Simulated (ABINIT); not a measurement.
# Diamond (Fd-3m, 2 atoms a cell): G0W0 in ABINIT against the exchange cutoff

Aim: move the exchange cutoff of a G0W0 run on Diamond (Fd-3m, 2 atoms a cell) over a wide range.

Program: ABINIT 10.8.3. Level of theory: LDA and many-body steps on it, plane waves. Results are calculated unless marked as measured.

## Step 1: Starting point

It takes space group Fd-3m (No. 227, cubic). Conventional cell: a = 3.567 Å, b = 3.567 Å, c = 3.567 Å, α = 90.00°, β = 90.00°, γ = 90.00°. Nearest to C lie 4 C at 1.54 Å.

The cell and positions come from the Crystallography Open Database and are kept as given unless a step says otherwise.

## Step 2: Screening, 6×6×6 mesh, 22 bands, screening to 130.6 eV

This step: ABINIT 10.8.3; RPA screening on LDA, plane waves, norm-conserving pseudopotentials.

The RPA dielectric matrix is built and inverted for each q.

The input, run.abi:

```
acell 3*1.0 Angstrom
rprim 
  -0.000000000000 1.783370000000 1.783370000000
  1.783370000000 -0.000000000000 1.783370000000
  1.783370000000 1.783370000000 0.000000000000
ntypat 1
znucl 6
natom 2
typat 1 1
xred 
  -0.000000000000 0.000000000000 0.000000000000
  0.250000000000 0.250000000000 0.250000000000
pp_dirpath "pseudos"
pseudos "C.upf"
ecut 37
ngkpt 6 6 6
nshiftk 1
shiftk 0 0 0
kptopt 1
chksymbreak 0
istwfk *1
occopt 1
irdwfk 1
optdriver 3
nband 22
ecuteps 4.8
inclvkb 2
awtr 1
symchi 1
indata_prefix "in"
outdata_prefix "out"
tmpdata_prefix "tmp"
```

On the command line:

```sh
$ OMP_NUM_THREADS=1 mpirun -n 4 abinit run.abi > log
```

What it wrote:

```text
.Version 10.8.3 of ABINIT. v10.8.2 released Aug 2026.

 Symmetries : space group Fd -3 m (#227); Bravais cF (face-center cubic)
[... echo of the input left out ...]
== DATASET  1 ==================================================================
-   mpi_nproc: 4, omp_nthreads: 1 (-1 if OMP is not activated)

--- !DatasetInfo
iteration_state: {dtset: 1, }
dimensions: {natom: 2, nkpt: 16, mband: 22, nsppol: 1, nspinor: 1, nspden: 1, mpw: 869, }
cutoff_energies: {ecut:  37.0, pawecutdg:  -1.0, }
electrons: {nelect:   8.00000000E+00, charge:   0.00000000E+00, occopt:   1.00000000E+00, tsmear:   1.00000000E-02, }

 SCREENING: Calculation of the susceptibility and dielectric matrices

 Based on a program developped by R.W. Godby, V. Olevano, G. Onida, and L. Reining.
 Incorporated in ABINIT by V. Olevano, G.-M. Rignanese, and M. Torrent.
.Using double precision arithmetic ; gwpc =  8

[... cell and pseudopotentials left out ...]
--------------------------------------------------------------------------------

 ==== K-mesh for the wavefunctions ====
 Number of points in the irreducible wedge :    16
[... list of points left out ...]
 Together with 48 symmetry operations and time-reversal symmetry
 yields   216 points in the full Brillouin Zone.

 ==== Q-mesh for the screening function ====
 Number of points in the irreducible wedge :    16
[... list of points left out ...]
 Together with 48 symmetry operations and time-reversal symmetry
 yields   216 points in the full Brillouin Zone.

 setmesh: FFT mesh size selected  =    20x   20x   20
          total number of points  =         8000

 vcoul_init : cutoff-mode = AUXILIARY_FUNCTION
 q-points for optical limit:   1
     1)      0.000010    0.000020    0.000030

- screening: taking advantage of time-reversal symmetry
- Maximum band index for partially occupied states nbvw = 4
- Remaining bands to be divided among processors   nbcw = 18
- Number of bands treated by each node ~4

 Number of electrons calculated from density =    8.0000; Expected =    8.0000
 average of density, n =  0.104505
 r_s =    1.3170
 omega_plasma =   31.1835 [eV]

 calculating chi0 at frequencies [eV] :
  1    0.000000E+00    0.000000E+00
  2    0.000000E+00    3.118352E+01

--------------------------------------------------------------------------------
  q-point number  1        q = ( 0.000000, 0.000000, 0.000000) [r.l.u.]
--------------------------------------------------------------------------------
[... chi0 elements left out ...]
 For q-point:  0.000010 0.000020 0.000030
  dielectric constant =   5.8400
  dielectric constant without local fields =   6.2193

  Average fulfillment of the sum rule on Im[epsilon] for q-point    1 :     50.40  [%]
[... wings left out ...]
  q-point number  2        q = ( 0.166667, 0.000000, 0.000000) [r.l.u.]
--------------------------------------------------------------------------------
[... chi0 elements left out ...]
  Average fulfillment of the sum rule on Im[epsilon] for q-point    2 :     87.19  [%]

 [... 14 further q-points ...]
```

Elapsed: 6.5 s, on 4 MPI ranks of Arm Neoverse N1, shared host; peak memory 0.34 GiB; 26 s of CPU time.

Numbers from this step:

- ε∞ with local fields, on this mesh, along the program's q direction: 5.84
- the same without local fields: 6.219
- plasma frequency: 31.18 eV
- plane waves in the screening matrix: 51

Local fields lower ε∞ by 6 %. On a Γ-centred mesh this coarse the value itself is usually too large, while a short band sum pulls it down.

## Step 3: 3.7 Ha

This step: G0W0 on LDA, plane waves, norm-conserving pseudopotentials.

run.abi: that of step 2 with these lines changed.

```diff
@@ -23,8 +23,17 @@
 irdwfk 1
-optdriver 3
+optdriver 4
 nband 22
+gwcalctyp 0
+ecutsigx 3.7
+symsigma 1
+nkptgw 2
+kptgw 
+  0.0000000000 0.0000000000 0.0000000000
+  0.3333333333 0.3333333333 0.0000000000
+bdgw 
+  2 7
+  3 6
 ecuteps 4.8
-inclvkb 2
-awtr 1
-symchi 1
+irdscr 1
+ppmodel 1
 indata_prefix "in"
```

What it wrote:

```text
.Version 10.8.3 of ABINIT. v10.8.2 released Aug 2026.

 Symmetries : space group Fd -3 m (#227); Bravais cF (face-center cubic)
[... echo of the input left out ...]
== DATASET  1 ==================================================================
-   mpi_nproc: 4, omp_nthreads: 1 (-1 if OMP is not activated)

--- !DatasetInfo
iteration_state: {dtset: 1, }
dimensions: {natom: 2, nkpt: 16, mband: 22, nsppol: 1, nspinor: 1, nspden: 1, mpw: 869, }
cutoff_energies: {ecut:  37.0, pawecutdg:  -1.0, }
electrons: {nelect:   8.00000000E+00, charge:   0.00000000E+00, occopt:   1.00000000E+00, tsmear:   1.00000000E-02, }

 SIGMA: Calculation of the GW corrections

 Based on a program developped by R.W. Godby, V. Olevano, G. Onida, and L. Reining.
 Incorporated in ABINIT by V. Olevano, G.-M. Rignanese, and M. Torrent.
.Using double precision arithmetic ; gwpc =  8

[... cell and pseudopotentials left out ...]
--------------------------------------------------------------------------------

 ==== K-mesh for the wavefunctions ====
 Number of points in the irreducible wedge :    16
[... list of points left out ...]
 Together with 48 symmetry operations and time-reversal symmetry
 yields   216 points in the full Brillouin Zone.

 ==== Q-mesh for screening function ====
 Number of points in the irreducible wedge :    16
[... list of points left out ...]
 Together with 48 symmetry operations and time-reversal symmetry
 yields   216 points in the full Brillouin Zone.

 vcoul_init : cutoff-mode = AUXILIARY_FUNCTION
 q-points for optical limit:   1
     1)      0.000010    0.000020    0.000030
 setmesh: FFT mesh size selected  =    20x   20x   20
          total number of points  =         8000

 Number of electrons calculated from density =    8.0000; Expected =    8.0000
 average of density, n =  0.104505
 r_s =    1.3170
 omega_plasma =   31.1835 [eV]

 === KS Band Gaps ===
  >>>> For spin  1
   Minimum direct gap =   5.5609 [eV], located at k-point      :   0.0000  0.0000  0.0000
   Fundamental gap    =   4.1619 [eV], Top of valence bands at :   0.0000  0.0000  0.0000
                                       Bottom of conduction at :   0.3333  0.3333  0.0000
 SIGMA fundamental parameters:
 PLASMON POLE MODEL  1
 number of plane-waves for SigmaX                   27
 number of plane-waves for SigmaC and W             27
 number of plane-waves for wavefunctions           869
 number of bands                                    22
 number of independent spin polarizations            1
 number of spinorial components                      1
 number of k-points in IBZ                          16
 number of q-points in IBZ                          16
 number of symmetry operations                      48
 number of k-points in BZ                          216
 number of q-points in BZ                          216
 number of frequencies for dSigma/dE                 9
 frequency step for dSigma/dE [eV]                0.25
 number of omega for Sigma on real axis              0
 max omega for Sigma on real axis  [eV]           0.00
 zcut for avoiding poles [eV]                     0.10

 EPSILON^-1 parameters (SCR file):
 dimension of the eps^-1 matrix on file             51
 dimension of the eps^-1 matrix used                27
 number of plane-waves for wavefunctions           869
 number of bands                                    22
 number of q-points in IBZ                          16
 number of frequencies                               2
 number of real frequencies                          1
 number of imag frequencies                          1

 matrix elements of self-energy operator (all in [eV])

 Perturbative Calculation

--- !SelfEnergy_ee
iteration_state: {dtset: 1, }
kpoint     : [   0.000,    0.000,    0.000, ]
spin       : 1
KS_gap     :    5.561
QP_gap     :    7.202
Delta_QP_KS:    1.641
data: !SigmaeeData |
     Band     E0 <VxcDFT>   SigX SigC(E0)      Z dSigC/dE  Sig(E)    E-E0       E
        2  10.035 -16.825 -18.281   2.402   0.836  -0.196 -16.033   0.791  10.826
        3  10.035 -16.825 -18.281   2.402   0.836  -0.196 -16.033   0.791  10.826
        4  10.035 -16.825 -18.281   2.402   0.836  -0.196 -16.033   0.791  10.826
        5  15.596 -15.621  -8.523  -4.197   0.838  -0.193 -13.189   2.432  18.028
        6  15.596 -15.621  -8.523  -4.197   0.838  -0.193 -13.189   2.432  18.028
        7  15.596 -15.621  -8.523  -4.197   0.838  -0.193 -13.189   2.432  18.028

--- !SelfEnergy_ee
iteration_state: {dtset: 1, }
kpoint     : [   0.333,    0.333,    0.000, ]
spin       : 1
KS_gap     :    9.488
QP_gap     :   11.164
Delta_QP_KS:    1.675
data: !SigmaeeData |
     Band     E0 <VxcDFT>   SigX SigC(E0)      Z dSigC/dE  Sig(E)    E-E0       E
        3   4.709 -15.944 -19.624   3.757   0.821  -0.218 -15.882   0.063   4.772
        4   4.709 -15.944 -19.624   3.757   0.821  -0.218 -15.882   0.063   4.772
        5  14.197 -14.412  -8.177  -4.180   0.846  -0.182 -12.674   1.738  15.935
        6  17.756 -13.422  -6.501  -4.915   0.846  -0.182 -11.725   1.697  19.453

== END DATASET(S) ==============================================================
================================================================================

 -outvars: echo values of variables after computation  --------
           etotal      0.0000000000E+00
            nband          22
             nkpt          16
          spgroup         227
 [... the other variables as echoed above ...]

 Calculation completed.
```

It took 2.2 s on 4 MPI ranks; peak memory 0.09 GiB; 8.3 s of CPU time.

This step gave:

| Property | Result |
| --- | --- |
| G0W0 gap on the points computed | 5.109 eV |
| starting gap on the mesh | 4.162 eV |
| k of the valence top | 0, 0, 0 |
| k of the conduction bottom | 0.3333, 0.3333, 0 |
| Z at the valence top | 0.836 |
| Z at the conduction bottom | 0.846 |
| least direct G0W0 gap on the computed points | 7.202 eV |

## Step 4: 7.4 Ha

run.abi: that of step 3 with these lines changed.

```diff
@@ -26,3 +26,3 @@
 gwcalctyp 0
-ecutsigx 3.7
+ecutsigx 7.4
 symsigma 1
```

What it wrote:

```text
.Version 10.8.3 of ABINIT. v10.8.2 released Aug 2026.

 Symmetries : space group Fd -3 m (#227); Bravais cF (face-center cubic)
[... echo of the input left out ...]
== DATASET  1 ==================================================================
-   mpi_nproc: 4, omp_nthreads: 1 (-1 if OMP is not activated)

--- !DatasetInfo
iteration_state: {dtset: 1, }
dimensions: {natom: 2, nkpt: 16, mband: 22, nsppol: 1, nspinor: 1, nspden: 1, mpw: 869, }
cutoff_energies: {ecut:  37.0, pawecutdg:  -1.0, }
electrons: {nelect:   8.00000000E+00, charge:   0.00000000E+00, occopt:   1.00000000E+00, tsmear:   1.00000000E-02, }

 SIGMA: Calculation of the GW corrections

 Based on a program developped by R.W. Godby, V. Olevano, G. Onida, and L. Reining.
 Incorporated in ABINIT by V. Olevano, G.-M. Rignanese, and M. Torrent.
.Using double precision arithmetic ; gwpc =  8

[... cell and pseudopotentials left out ...]
--------------------------------------------------------------------------------

 ==== K-mesh for the wavefunctions ====
 Number of points in the irreducible wedge :    16
[... list of points left out ...]
 Together with 48 symmetry operations and time-reversal symmetry
 yields   216 points in the full Brillouin Zone.

 ==== Q-mesh for screening function ====
 Number of points in the irreducible wedge :    16
[... list of points left out ...]
 Together with 48 symmetry operations and time-reversal symmetry
 yields   216 points in the full Brillouin Zone.

 vcoul_init : cutoff-mode = AUXILIARY_FUNCTION
 q-points for optical limit:   1
     1)      0.000010    0.000020    0.000030
 setmesh: FFT mesh size selected  =    20x   20x   20
          total number of points  =         8000

 Number of electrons calculated from density =    8.0000; Expected =    8.0000
[...]
number of omega for Sigma on real axis              0
 max omega for Sigma on real axis  [eV]           0.00
 zcut for avoiding poles [eV]                     0.10

 EPSILON^-1 parameters (SCR file):
 dimension of the eps^-1 matrix on file             51
 dimension of the eps^-1 matrix used                51
 number of plane-waves for wavefunctions           869
 number of bands                                    22
 number of q-points in IBZ                          16
 number of frequencies                               2
 number of real frequencies                          1
 number of imag frequencies                          1

 matrix elements of self-energy operator (all in [eV])

 Perturbative Calculation

--- !SelfEnergy_ee
iteration_state: {dtset: 1, }
kpoint     : [   0.000,    0.000,    0.000, ]
spin       : 1
KS_gap     :    5.561
QP_gap     :    7.358
Delta_QP_KS:    1.797
data: !SigmaeeData |
     Band     E0 <VxcDFT>   SigX SigC(E0)      Z dSigC/dE  Sig(E)    E-E0       E
        2  10.035 -16.825 -19.110   2.258   0.833  -0.200 -16.848  -0.023  10.012
        3  10.035 -16.825 -19.110   2.258   0.833  -0.200 -16.848  -0.023  10.012
        4  10.035 -16.825 -19.110   2.258   0.833  -0.200 -16.848  -0.023  10.012
[...]
--- !SelfEnergy_ee
iteration_state: {dtset: 1, }
kpoint     : [   0.333,    0.333,    0.000, ]
spin       : 1
KS_gap     :    9.488
QP_gap     :   11.210
Delta_QP_KS:    1.722
data: !SigmaeeData |
     Band     E0 <VxcDFT>   SigX SigC(E0)      Z dSigC/dE  Sig(E)    E-E0       E
[...]
5  14.197 -14.412  -8.704  -4.203   0.843  -0.186 -13.143   1.269  15.466
        6  17.756 -13.422  -6.962  -4.925   0.844  -0.185 -12.127   1.295  19.051

== END DATASET(S) ==============================================================
================================================================================

 -outvars: echo values of variables after computation  --------
           etotal      0.0000000000E+00
            nband          22
             nkpt          16
          spgroup         227
 [... the other variables as echoed above ...]

 Calculation completed.
```

Wall time 2.4 s (4 MPI ranks); peak memory 0.09 GiB.

Numbers from this step:

- G0W0 gap on the points computed: 5.454 eV
- starting gap on the mesh: 4.162 eV
- k of the valence top: 0, 0, 0
- k of the conduction bottom: 0.3333, 0.3333, 0
- Z at the valence top: 0.833
- Z at the conduction bottom: 0.843
- least direct G0W0 gap on the computed points: 7.358 eV

[end of part 1 of 2]

[Paths, hosts, dates, memory and timing lines, banners, echoed tables and standing remarks are left out of the program output.]

[Logs are printed without paths, hosts, clocks, repeated set-up lines and the standing remarks that a program may print on its own settings, such as how far it seeks lower states.]

[Runs of the session that timed out or met a known fault of the program may be left out.]

[Hosts, paths, dates, database ids (printed as entryN), source tags and the programs' standing remarks are cut or masked in the printed files.]

[G0W0 gaps are taken among the corrected bands and points alone; a level outside them can change the order at an edge.]

[Where the unnamed code stands beside ABINIT at settings called matched, ABINIT's density can come from a denser mesh and the files from another edition; pairs whose starting gaps differed by over 0.03 eV were left out, so agreement reads better than it is.]
